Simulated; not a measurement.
# Collinear magnetic orders of MnAu

A self-consistent run ends on one state, which hangs on the start. Several orders of MnAu are therefore started and their energies compared.

Main program and level: unnamed code; LDA; plane-wave spin-polarised DFT, collinear, default PAW files, self-consistent single point.

Most raw output is cut from this account.

In doubt: warnings of the run leave room for a lower electronic state (step 5), so energies may not be the lowest and differences between runs may mislead.

### 1. Set-up

Symmetry: Pm-3m, No. 221, cubic system. The conventional cell has a = 3.208 Å, b = 3.208 Å, c = 3.208 Å, α = 90.00°, β = 90.00°, γ = 90.00°. Nearest to Mn lie 8 Au at 2.78 Å. Au has 8 Mn at 2.78 Å nearest. Farther neighbours are not listed.

### 2. Run 1 (ferro +)

The first start has every moment pointing the same way.

Contents of input.yaml:

```yaml
crystal:
  lattice:
    - [3.20775807, 0.0, 0.0]
    - [0.0, 3.20775807, 0.0]
    - [0.0, 0.0, 3.20775807]
  atoms:
    - { symbol: Mn, position: [0.5, 0.5, 0.5], spin: 3.5 }
    - { symbol: Au, position: [0.0, 0.0, 0.0] }
magnetization:
  spin_polarized: true
kpoints:
  mp_grid: { grid: [12, 12, 12] }
hamiltonian:
  xc: lda
scf:
  occupations: { method: fermi_dirac, width: 0.05 }
checkpoint:
  write: ground.run
  compress: false
  write_wavefunctions: false
  write_every: 100000
```

Command:

```bash
$ dft run input.yaml --threads 2 --pin off --max-ram 5120MiB --backend cpu --events-out ev --progress --plain --runs-dir out
```

The job ended after 4 s (2 threads of Arm Neoverse V2, shared host; peak memory 0.38 GiB; 7.6 s of CPU time).

Site moment by atom:

| atom | site moment (μB) |
| --- | --- |
| Mn1 | 3.83 |
| Au2 | 0.10 |

The run ends ferromagnetic, with moments up to 3.83 μB.

### 3. Run 2 (antiferro q=(0,0,1/2) +−)

Wavevectors q are in fractions of the reciprocal vectors of the first cell as typed.

Opposed moments come next; the k mesh has the same density, so that energies compare.

The cell is doubled to 4 atoms to hold this order.

input.yaml, the sections that differ from step 2:

```yaml
crystal:
  lattice:
    - [3.20775807, 0.0, 0.0]
    - [0.0, 3.20775807, 0.0]
    - [0.0, 0.0, 6.41551614]
  atoms:
    - { symbol: Mn, position: [0.5, 0.5, 0.25], spin: 3.5 }
    - { symbol: Mn, position: [0.5, 0.5, 0.75], spin: -3.5 }
    - { symbol: Au, position: [0.0, 0.0, 0.0] }
    - { symbol: Au, position: [0.0, 0.0, 0.5] }
kpoints:
  mp_grid: { grid: [12, 12, 6] }
# magnetization, hamiltonian, scf, checkpoint: as in step 2
```

The job ended after 23 s (2 threads; peak memory 0.71 GiB; 44 s of CPU time).

Site moment by atom:

| atom | site moment (μB) |
| --- | --- |
| Mn1 | 3.84 |
| Mn2 | -3.84 |
| Au3 | 0.00 |
| Au4 | 0.00 |

The run ends antiferromagnetic, with moments up to 3.84 μB, 50.3 meV an atom below the first run in free energy.

### 4. Start 3: antiferro q=(1/2,1/2,1/2) +−

A self-consistent run from these starting moments shows which magnetic state they lead to.

This order needs a doubled cell of 4 atoms.

This run holds the same structure in another cell (a 3.208 → 6.416 Å, b 3.208 → 4.536 Å, c 6.416 → 4.536 Å, α 90.0 → 60.0°, β 90.0 → 45.0°, γ 90.0 → 45.0°).

input.yaml, the sections that differ from step 3:

```yaml
crystal:
  lattice:
    - [6.41551614, 0.0, 0.0]
    - [3.20775807, 3.20775807, 0.0]
    - [3.20775807, 0.0, 3.20775807]
  atoms:
    - { symbol: Mn, position: [0.75, 0.5, 0.5], spin: 3.5 }
    - { symbol: Mn, position: [0.25, 0.5, 0.5], spin: -3.5 }
    - { symbol: Au, position: [0.0, 0.0, 0.0] }
    - { symbol: Au, position: [0.5, 0.0, 0.0] }
kpoints:
  mp_grid: { grid: [6, 12, 12] }
# magnetization, hamiltonian, scf, checkpoint: as in step 3
```

It took 9.1 s on 2 threads; peak memory 0.51 GiB.

Site moment by atom:

| atom | site moment (μB) |
| --- | --- |
| Mn1 | 3.81 |
| Mn2 | -3.81 |
| Au3 | 0.00 |
| Au4 | 0.00 |

The run ends antiferromagnetic, with moments up to 3.81 μB, 54.0 meV an atom below the first run in free energy.

### 5. Start 4: antiferro q=(0,1/2,1/2) +−

The density is converged from the given moments; the state reached depends on that start.

This order needs a doubled cell of 4 atoms.

This run holds the same structure in another cell (a 6.416 → 3.208 Å, b 4.536 → 6.416 Å, α 60.0 → 45.0°, β 45.0 → 90.0°, γ 45.0 → 90.0°).

input.yaml, the sections that differ from step 4:

```yaml
crystal:
  lattice:
    - [3.20775807, 0.0, 0.0]
    - [0.0, 6.41551614, 0.0]
    - [0.0, 3.20775807, 3.20775807]
  atoms:
    - { symbol: Mn, position: [0.5, 0.0, 0.5], spin: 3.5 }
    - { symbol: Mn, position: [0.5, 0.5, 0.5], spin: -3.5 }
    - { symbol: Au, position: [0.0, 0.0, 0.0] }
    - { symbol: Au, position: [0.0, 0.5, 0.0] }
kpoints:
  mp_grid: { grid: [12, 6, 12] }
# magnetization, hamiltonian, scf, checkpoint: as in step 4
```

Wall time 24 s (2 threads); peak memory 0.72 GiB.

The run ends antiferromagnetic, with moments up to 3.79 μB, 38.0 meV an atom above the first run in free energy.

### 6. The states side by side

Lowest of the starts tried; no proof of the ground state. Ranking, by row:

| typed order | final state | order kept | energy over the lowest (meV an atom) | energy (meV a magnetic atom) | largest moment (μB) | net moment (μB a cell) | atoms |
| --- | --- | --- | --- | --- | --- | --- | --- |
| antiferro q=(1/2,1/2,1/2) +- | antiferromagnetic | yes | 0 | 0 | 3.813 | 0 | 4 |
| antiferro q=(0,0,1/2) +- | antiferromagnetic | yes | 3.643 | 7.286 | 3.837 | 0 | 4 |
| ferro + | ferromagnetic | yes | 53.97 | 107.9 | 3.826 | 4.038 | 2 |
| antiferro q=(0,1/2,1/2) +- | antiferromagnetic | yes | 91.99 | 184 | 3.785 | 0 | 4 |

### 7. Against a Heisenberg model

Couplings from a run on the lowest state (constrained moments), the nearest shells, then any above a tenth of the largest J:

| pair | distance (Å) | mean J (meV) | range within the shell (meV) |
| --- | --- | --- | --- |
| Mn–Mn | 3.21 | 5.14 | 0 |
| Mn–Mn | 4.54 | 0.662 | 0 |
| Mn–Mn | 5.56 | -11.8 | 0 |
| Mn–Mn | 6.42 | 0.511 | 0 |
| Mn–Mn | 7.17 | -0.495 | 0 |
| Mn–Mn | 7.86 | -0.409 | 0 |
| Mn–Mn | 9.07 | -0.259 | 0 |
| Mn–Mn | 9.62 | 0.643 | 0.72 |

With E = −Σ J e·e over ordered pairs, summed pair by pair out to 11.11 Å, the orders cost (meV a magnetic atom):

| typed order | self-consistent | from the couplings |
| --- | --- | --- |
| antiferro q=(1/2,1/2,1/2) +- | 0.0 | 0.0 |
| antiferro q=(0,0,1/2) +- | 7.3 | -41.8 |
| ferro + | 107.9 | 124.8 |
| antiferro q=(0,1/2,1/2) +- | 184.0 | 185.1 |

### 8. Results

| Item | Value |
| --- | --- |
| lowest state found | antiferromagnetic (typed antiferro q=(1/2,1/2,1/2) +−) |
| largest site moment in that state | 3.81 μB |
| net moment a cell in that state | 0 μB |
| next state | antiferromagnetic, 7.29 meV a magnetic atom higher |

**Reading.** Of the runs that finished, the antiferromagnetic state from the start «antiferro q=(1/2,1/2,1/2) +−» lies lowest, with moments up to 3.81 μB, 7.3 meV a magnetic atom below the next, another antiferromagnetic state. The moments on Mn change by no more than 2 % between the orders, so they keep their size. A coupling run on the lowest state with moments reads a negative rotation (-107 meV a cell at q = (0.00, 0.00, -0.50) of its cell, a point of a coarse mesh), so another order, collinear or not, may lie lower; for orders in the ranking the self-consistent energies outweigh this reading. The couplings rank the orders otherwise than the self-consistent runs; why was not tested.

**Limits.** Only free energies at a smearing of 0.05 eV are compared; with states at the Fermi level the differences shift at zero width. Only 4 distinct collinear end states were compared; further patterns, canted and longer-period orders are not in the ranking. The cell is a computed entry of a database, at its computed volume; whether it is the phase that this substance takes at low temperature was not checked, so the results belong to this structure alone.

[Logs and program files are shortened in this print: banners, set-up blocks, solver, clock and traceback lines can be left out without a mark of their own.]

[Logs are printed without paths, hosts, clocks, repeated set-up lines and the standing remarks that a program may print on its own settings, such as how far it seeks lower states.]

[Hosts, paths, dates, database ids (printed as entryN), source tags and the programs' standing remarks are cut or masked in the printed files.]

[Where a cell is said to come from a database of computed structures, the database is the Materials Project.]
